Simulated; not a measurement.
# Screening in CsPb2Cl5 (I4/mcm)

How strongly does CsPb2Cl5 (I4/mcm) screen? Routes: a sum over states and the RPA step of G0W0.

Calculated with an electronic-structure code; linear response on LDA, plane waves, PAW.

### 1. The structure

It takes space group I4/mcm (No. 140, tetragonal). Conventional cell: a = 8.107 Å, b = 8.107 Å, c = 14.698 Å, α = 90.00°, β = 90.00°, γ = 90.00°. Cs has 10 Cl at 3.57 to 3.67 Å nearest. Nearest to Pb lie 8 Cl at 2.74 to 3.21 Å. Nearest to Cl lie 3 Pb at 2.74 to 3.21 Å and 2 Cs at 3.57 Å. Nearest to Cl lie 4 Pb at 3.02 Å and 2 Cs at 3.67 Å. Farther neighbours and most contacts between anions are not listed.

The cell and positions come from the Crystallography Open Database and are kept as given unless a step says otherwise. Spin-orbit coupling is left out unless a step names it. The default PAW set here is soft_2. Its files were made with PBE.

### 2. Independent-particle spectrum

The independent-particle spectrum shows where the oscillator strength lies, before excitons and local fields.

This step: independent-particle optics on LDA, plane waves, PAW.

Input file input.yaml:

```yaml
crystal:
  lattice:
    - [-4.0535, 4.0535, 7.349]
    - [4.0535, -4.0535, 7.349]
    - [4.0535, 4.0535, -7.349]
  atoms:
    - { symbol: Cs, position: [0.25, 0.25, 0.0] }
    - { symbol: Cs, position: [0.75, 0.75, 0.0] }
    - { symbol: Pb, position: [0.33162, 0.16838, 0.5] }
    - { symbol: Pb, position: [0.16838, 0.66838, 0.83676] }
    - { symbol: Pb, position: [0.66838, 0.83162, 0.5] }
    - { symbol: Pb, position: [0.83162, 0.33162, 0.16324] }
    - { symbol: Cl, position: [0.2805, 0.4707, 0.5] }
    - { symbol: Cl, position: [0.4707, 0.9707, 0.1902] }
    - { symbol: Cl, position: [0.9707, 0.7805, 0.5] }
    - { symbol: Cl, position: [0.7805, 0.2805, 0.8098] }
    - { symbol: Cl, position: [0.2195, 0.7195, 0.1902] }
    - { symbol: Cl, position: [0.0293, 0.2195, 0.5] }
    - { symbol: Cl, position: [0.5293, 0.0293, 0.8098] }
    - { symbol: Cl, position: [0.7195, 0.5293, 0.5] }
    - { symbol: Cl, position: [0.0, 0.0, 0.0] }
    - { symbol: Cl, position: [0.5, 0.5, 0.0] }
kpoints:
  mp_grid: { grid: [4, 4, 4] }
hamiltonian:
  xc: lda
scf:
  occupations: { method: fixed }
  n_extra_bands: 331
output:
  optics: { e_range: [0, 25], de: 0.1, sigma: 0.2 }
```

Command:

```bash
> dft run input.yaml --threads 3 --pin off --max-ram 92160MiB --backend cuda --events-out ev --progress --plain --runs-dir out --devices 1 --max-vram 13GiB  # rebuilt from the run's record
```

Numbers of over 12 decimals in the logs are rounded to 6 here.

What it wrote:

```text
scf.n_extra_bands = 331 over 72 filled bands (N_el = 144.0): the run solves 403 bands
GPUs: using 1 of 1 available (devices: 1).
Engine: dft, x86_64-unknown-linux-gnu
Pseudopotentials: kind: paw
Pseudopotential: Cs, paw, valence charge 9, recommended cutoff 420 eV (normal), Cs.paw
Pseudopotential: Pb, paw, valence charge 14, recommended cutoff 420 eV (normal), Pb.paw
Pseudopotential: Cl, paw, valence charge 7, recommended cutoff 420 eV (normal), Cl.paw
Functional definition: SPW92
  exchange = slater_x
  correlation = pw_c
device memory: the entry about to start is reckoned to put 9.8 GiB on a device that reports 39.8 GiB free (of which the cap on the GPU budget leaves the run 13.0 GiB)
GPU FFT provider: cuFFT
GPU libraries: cuBLAS 13.8.2, cuFFT 12.4.0, cuSOLVER 12.3.4
Crystal: 16 atoms, lattice volume = 483.002 Å³
Basis set: ecut = 420 eV, 9485 PW (Γ)
Bands: 403, of which v1, the nominal top of the filled ones, is band 72 counted from 1 (71 counted from 0)
Symmetry: 16 space group operations
Space group: I4/mcm (ITA 140), of the structure as read, at distance tolerance 7.8e-5 Å
k-points: 13 of 64
Non-local potential: Cs, projectors of the file, l = 0: 3, l = 1: 2, l = 2: 2, l = 3: 2
Non-local potential: Pb, projectors of the file, l = 0: 2, l = 1: 2, l = 2: 2, l = 3: 2
Non-local potential: Cl, projectors of the file, l = 0: 2, l = 1: 2, l = 2: 2
PAW form: soft (Blöchl's): semilocal exchange-correlation on the pseudo side does not see the compensation charge
PAW frozen core: Cs, regenerated for the run's functional, and the local potential with it (the file was generated under x = pbe(κ = 0.804, μ = 0.219515), c = pbe(β = 0.066725))
PAW frozen core: Pb, regenerated for the run's functional, and the local potential with it (the file was generated under x = pbe(κ = 0.804, μ = 0.219515), c = pbe(β = 0.066725))
PAW frozen core: Cl, regenerated for the run's functional, and the local potential with it (the file was generated under x = pbe(κ = 0.804, μ = 0.219515), c = pbe(β = 0.066725))
PAW one-centre angular grid: Cs, 194 points (default); XC on 64 Gauss nodes
PAW one-centre angular grid: Pb, 590 points (default); XC on 64 Gauss nodes
PAW one-centre angular grid: Cl, 110 points (default); XC on 64 Gauss nodes
Initial density: superposition of atomic densities (neutral atoms: chi_scale 0, normalization atom), corrected by the library's trained network
Initial wavefunctions: pseudopotential atomic-orbital guess
GPU buffer pool allocated for 262144 grid points (all kernels)
GPU transforms: local potential and band sums: pruned to the plane-wave sphere, on 64×64×64
Functional: x = slater, c = lda
SCF iter   1: F=—  HF=-67881.802358 eV  |F-HF|=—  |Δ(HF+E_count)|=         —  Δρ=6.03e-3  dr2=2.07e-1  ethr=1.77e-3  ⟨swp⟩=5.0  Hψ=17945  notcnv=0  defer=4269
preconditioner: auto → Resta (q_TF=auto, 2.230 Å⁻¹)  ε∞=1.4  [insulator: Δε(μ)=3.475 eV  Ē_g=32.174 eV  n_scr=88 (ndim 8)  ℏωp=20.3 eV  f_vac=0.077  ε∞_Penn≈1.4]
SCF iter   2: F=—  HF=-67881.728822 eV  |F-HF|=—  |Δ(HF+E_count)|=   7.35e-2  Δρ=2.59e-3  dr2=1.79e-2  ethr=1.44e-4  ⟨swp⟩=1.4  Hψ=6040  notcnv=0  defer=4273
SCF iter   3: F=—  HF=-67881.723767 eV  |F-HF|=—  |Δ(HF+E_count)|=   5.06e-3  Δρ=8.50e-4  dr2=2.53e-3  ethr=1.24e-5  ⟨swp⟩=2.0  Hψ=1919  notcnv=0  defer=4277
SCF iter   4: F=—  HF=-67881.723133 eV  |F-HF|=—  |Δ(HF+E_count)|=   6.34e-4  Δρ=1.47e-4  dr2=1.49e-4  ethr=1.76e-6  ⟨swp⟩=2.0  Hψ=1960  notcnv=0  defer=4277
SCF iter   5: F=—  HF=-67881.723252 eV  |F-HF|=—  |Δ(HF+E_count)|=   1.19e-4  Δρ=3.79e-5  dr2=9.41e-6  ethr=1.03e-7  ⟨swp⟩=2.0  Hψ=1456  notcnv=0  defer=4215
SCF iter   6: F=—  HF=-67881.723519 eV  |F-HF|=—  |Δ(HF+E_count)|=   2.67e-4  Δρ=1.49e-5  dr2=1.00e-6  ethr=6.53e-9  ⟨swp⟩=2.0  Hψ=1681  notcnv=0  defer=4215
SCF iter   7: F=—  HF=-67881.723519 eV  |F-HF|=—  |Δ(HF+E_count)|=   1.47e-7  Δρ=4.59e-6  dr2=1.15e-7  ethr=6.97e-10  ⟨swp⟩=2.0  Hψ=1908  notcnv=0  defer=4215
SCF iter   8: F=—  HF=-67881.723519 eV  |F-HF|=—  |Δ(HF+E_count)|=   6.90e-9  Δρ=9.68e-7  dr2=2.58e-9  ethr=8.02e-11  ⟨swp⟩=2.0  Hψ=1612  notcnv=0  defer=4215
SCF iter   9: F=—  HF=-67881.723519 eV  |F-HF|=—  |Δ(HF+E_count)|=  3.93e-10  Δρ=1.79e-7  dr2=1.02e-10  ethr=1.79e-12  ⟨swp⟩=2.0  Hψ=1960  notcnv=0  defer=4215
SCF iter  10: F=-67881.723519 eV  HF=-67881.723519 eV  |F-HF|=0.00e0  |Δ(HF+E_count)|=  5.82e-11  Δρ=3.39e-8  dr2=5.89e-12  ethr=1.00e-12  ⟨swp⟩=19.0  Hψ=62346  notcnv=0
SCF 1 converged in 10 iterations: F = -67881.723519 eV  dr2 = 5.89e-12
[...]
device memory: the entry about to start is reckoned to put 0.1 GiB on a device that reports 39.9 GiB free (of which the cap on the GPU budget leaves the run 13.0 GiB)
Optics k sum: 0 of 13 k-points
Optics k sum: 1 of 13 k-points
[...]
Optics k sum: 13 of 13 k-points
device memory: the entry about to start is reckoned to put 0.1 GiB on a device that reports 39.3 GiB free (of which the cap on the GPU budget leaves the run 13.0 GiB)
SCF converged after 10 iterations
Free energy (F): -67881.723519 eV
Harris-Foulkes:  -67881.723519 eV  (|F-HF|=0.00e0)
Internal energy: -67881.723519 eV  (E = F + TS)
E sigma→0 (E₀):  -67881.723519 eV
Fermi energy:    3.198539 eV
--- Per-component energies (eV) ---
  E_band       = -689.117599
  E_kinetic    = 3037.582316
  E_local      = -9219.553719  (includes V_loc(G=0)·N_el)
  E_nonlocal   = 1784.101553
  E_hartree    = 3530.993479
  E_xc         = -2281.385406
  E_vxc        = -2001.102897  (∫ρ·V_xc dr)
  E_paw        = -56455.145287  (= ΣΔE_a)
  E_vpaw       = -1352.132909  (= ΣTr[D̂ρ^β])
  E_aug_tail   = 0.001173  (compensation charges beyond the density's cutoff)
  E_ewald      = -8280.452805
  E_core_change = 2.135175  (= ΣΔE_core)
  E_smearing   = -0.000000  (= −TS)
  E_closure    = 0.000000  (closes the sum)
  Σ components = -67881.723519   (vs F -67881.723519, Δ=0.00e0)
--- Band table (eV; the first three rows and the last of 13) ---
  k-point 0: bands = [... 68 lower, 2.6607, 2.6728, 2.9403, 2.9403, 6.8190, 7.1619, 7.2694, 7.4373, ... 327 higher]
  k-point 1: bands = [... 68 lower, 2.6440, 2.8262, 2.9254, 3.1012, 6.9307, 7.2850, 7.3761, 7.7002, ... 327 higher]
  k-point 2: bands = [... 68 lower, 2.9297, 2.9498, 2.9747, 3.0652, 6.8774, 6.8953, 7.4850, 7.5310, ... 327 higher]
  k-point 12: bands = [... 68 lower, 2.7629, 2.8870, 2.9604, 2.9604, 6.7853, 6.8628, 7.0178, 7.4013, ... 327 higher]
```

Elapsed: 79 s, on 1 × NVIDIA H100 80GB HBM3 (shared by 6 runs) with 3 threads of AMD EPYC 7R13 (Zen 3), shared host; peak memory 5.7 GiB; 1.9 min of CPU time.

This step gave:

```
ε∞ without local fields (xx, yy, zz)                                   : 4.900, 4.900, 4.505
electrons in the f-sum (xx, yy, zz)                                    : 136.0, 136.0, 136.2
bands in the explicit sum (the static value is completed to all bands) : 403
```

The sum gives ε∞ = 4.90 and 4.51 without local fields.

The ε₂ has structure finer than the step of the table below, so its rows give means over 1 eV, whole bins alone (the curve runs from 0 to 25 eV). Peaks (eV: height): xx=yy 4.9: 12.1, 10.5: 3.49; zz 5.3: 11.1, 11.4: 3.79.

Independent particles, no local fields, Gaussian width 0.2 eV. ε₂ against photon energy; means over each step:

```
photon energy (eV)    xx=yy      zz
                 2        0       0
                 3  0.00745  2.2e-4
                 4     2.81    1.66
                 5     9.69    7.51
                 6     6.05    5.05
                 7     2.26    3.01
                 8     1.96    2.66
                 9     2.28    2.64
                10     2.92    3.08
                11     3.01    3.57
                12     2.39    2.58
                13     2.60    2.46
                14     2.57    2.42
                15     1.27    1.18
                16     1.04   0.959
                17    0.793   0.829
                18    0.550   0.642
                19    0.684   0.668
                20    0.685   0.781
                21    0.531   0.505
                22    0.234   0.222
                23    0.237   0.219
                24    0.205   0.194
```

The loss function has structure finer than the step of the table below, so its rows give means over 1 eV, whole bins alone (the curve runs from 0 to 25 eV). Peaks (eV: height): xx=yy 17.9: 1.86, 21.5: 3.52; zz 18.4: 1.73, 21.5: 3.72.

Independent particles, no local fields, Gaussian width 0.2 eV. The loss function by photon energy; means over each step:

```
photon energy (eV)   xx=yy      zz
                 3  1.2e-4  5.3e-6
                 4  0.0246  0.0179
                 5  0.0823  0.0676
                 6   0.163   0.204
                 7   0.432   0.336
                 8   0.319   0.244
                 9   0.322   0.270
                10   0.239   0.232
                11   0.319   0.265
                12   0.411   0.398
                13   0.357   0.397
                14   0.344   0.374
                15   0.668   0.679
                16   0.896   0.998
                17    1.22    1.20
                18    1.74    1.55
                19    1.19    1.24
                20    1.39    1.20
                21    2.02    2.15
                22    2.34    2.47
                23    1.24    1.22
                24   0.884   0.818
```

Independent particles, no local fields, Gaussian width 0.2 eV. Table of ε₁ by photon energy:

```
photon energy (eV)    xx=yy       zz
               0.0     4.88     4.49
               0.5     4.91     4.51
               1.0     5.00     4.58
               1.5     5.15     4.69
               2.0     5.40     4.88
               2.5     5.80     5.17
               3.0     6.49     5.64
               3.5     8.12     6.51
               4.0     9.24     8.65
               4.5     10.8     8.21
               5.0     3.66     9.08
               5.5    0.687    0.639
               6.0   -0.494   -0.112
               6.5    -1.72     1.70
               7.0    0.121   -0.447
               7.5    0.592     2.09
               8.0     1.86     1.72
               8.5     1.70     1.73
               9.0     1.02     1.53
               9.5     2.11     1.72
              10.0     1.72     2.31
              10.5     1.23     1.32
              11.0    0.517    0.844
              11.5    0.482  -0.0879
              12.0    0.240   -0.160
              12.5    0.601    0.184
              13.0    0.944    0.703
              13.5   0.0487   -0.206
              14.0   -0.801   -0.464
              14.5    -1.02    -1.06
              15.0   -0.449   -0.650
              15.5   -0.396   -0.306
              16.0   -0.272   -0.212
              16.5   -0.239   -0.117
              17.0   -0.196  -0.0593
              17.5  -0.0989  -0.0267
              18.0   0.0714   0.0191
              18.5    0.240    0.189
              19.0    0.382    0.351
              19.5    0.215    0.268
              20.0    0.135    0.224
              20.5    0.140  -0.0109
              21.0  0.00606  -0.0539
              21.5   0.0653   0.0487
              22.0    0.219    0.210
              22.5    0.328    0.313
              23.0    0.369    0.366
              23.5    0.386    0.395
              24.0    0.446    0.451
              24.5    0.468    0.496
              25.0    0.481    0.505
```

### 3. RPA screening from the G0W0 run

Now the one-shot GW correction: screening in the RPA, then the self-energy of the levels asked for.

This step: G0W0 on LDA, plane waves, PAW.

Edit input.yaml of step 2 so:

```diff
@@ -28,4 +28,7 @@
   occupations: { method: fixed }
-  n_extra_bands: 331
-output:
-  optics: { e_range: [0, 25], de: 0.1, sigma: 0.2 }
+gw:
+  n_empty_bands: 1096
+  ecut_chi: 100.0
+  qp_bands: [v4, c4]
+  qp_kpoints: band_edges
+  screening: { model: contour_deformation }
```

What it wrote:

```text
GPUs: using 1 of 1 available (devices: 1).
[...]
GPU FFT provider: cuFFT
GPU libraries: cuBLAS 13.8.2, cuFFT 12.4.0, cuSOLVER 12.3.4
Crystal: 16 atoms, lattice volume = 483.002 Å³
Basis set: ecut = 420 eV, 9485 PW (Γ)
Bands: 88, of which v1, the nominal top of the filled ones, is band 72 counted from 1 (71 counted from 0)
[... 1 set-up line as in the run before ...]
[...]
k-points: 13 of 64
[...]
0    76      7.4374    -9.4114    -3.4007   -13.7465  0.8042     8.3819     8.3718  root
[...]
12    73      6.7854    -7.9785    -3.5115   -12.4595  0.8138     7.7657     7.7549  root
    12    74      6.8629    -7.6008    -3.4331   -11.9068  0.8168     7.7443     7.7357  root
    12    75      7.0178    -9.1784    -3.4135   -13.5423  0.8072     7.9784     7.9681  root
    12    76      7.4014    -9.4347    -3.3433   -13.6924  0.8049     8.3253     8.3159  root
[key lines of the parts left out:]
SCF converged after 7 iterations
Free energy (F): -67881.723519 eV
Fermi energy:    3.198554 eV
```

Wall time 5.7 min (1 × NVIDIA H100 80GB HBM3 (shared by 6 runs) with 3 threads); peak memory 6.7 GiB.

This step gave:

- bands summed: 1168
- RPA ε∞ on this mesh (eigenvalues): 3.174, 4.217, 4.217
- plane waves in the screening matrix: 1079
- G0W0 gap on the mesh: 5.275 eV
- k of the valence top: 0.25, -0.25, -0.5
- k of the conduction bottom: -0.5, -0.5, -0.5
- starting gap on the mesh: 3.587 eV
- least direct G0W0 gap on the computed points: 5.447 eV

The gap on the mesh goes from 3.59 eV to 5.27 eV, a correction of +1.69 eV, though a band edge has moved to another state.

Mean over the mesh in bins of 0.25 1/Å. Table of static inverse dielectric function, diagonal by length of q+G:

```
length of q+G (Å⁻¹)  static inverse dielectric function, diagonal
               0.30                                         0.287
               0.53                                         0.322
               0.77                                         0.382
               1.01                                         0.450
               1.26                                         0.516
               1.51                                         0.577
               1.76                                         0.636
               2.01                                         0.688
               2.26                                         0.736
               2.51                                         0.779
               2.75                                         0.812
               3.00                                         0.840
               3.25                                         0.864
               3.50                                         0.886
               3.75                                         0.904
               4.00                                         0.921
               4.25                                         0.935
               4.50                                         0.948
               4.75                                         0.958
               5.00                                         0.967
```

### 4. The values together

Times are wall times on 1 × NVIDIA H100 80GB HBM3 (shared by 6 runs) with 3 threads of AMD EPYC 7R13 (Zen 3), shared host, good to a factor of about two.

```
                               method   mesh  ε∞, low  middle  high  mean     time
    sum over states (no local fields)  4×4×4     4.51    4.90  4.90  4.77     79 s
RPA with local fields, on the GW mesh  4×4×4     3.17    4.22  4.22  3.87  5.7 min
```

### 5. Outcome

```yaml
sum_over_states_no_local_fields: 4.51, 4.90, 4.90
rpa_with_local_fields_on_the_gw_mesh: 3.17, 4.22, 4.22
```

**Reading.** Distinct peaks of the ε₂ (xx=yy) stand at 4.9 and 10.5 eV; the one at 4.9 eV is strongest. Distinct peaks of the loss function (xx=yy) stand at 17.9 and 21.5 eV; the one at 21.5 eV is strongest. Ions are clamped, so the lattice part of the static constant is not in these numbers.

[Paths, hosts, dates, memory and timing lines, banners, echoed tables and standing remarks are left out of the program output.]

[Logs are printed without paths, hosts, clocks, repeated set-up lines and the standing remarks that a program may print on its own settings, such as how far it seeks lower states.]

[Runs of the session that timed out or met a known fault of the program may be left out.]

[Cells called generated may have been cut or substituted from an entry of the Crystallography Open Database or the Materials Project.]

[Hosts, paths, dates, database ids (printed as entryN), source tags and the programs' standing remarks are cut or masked in the printed files.]
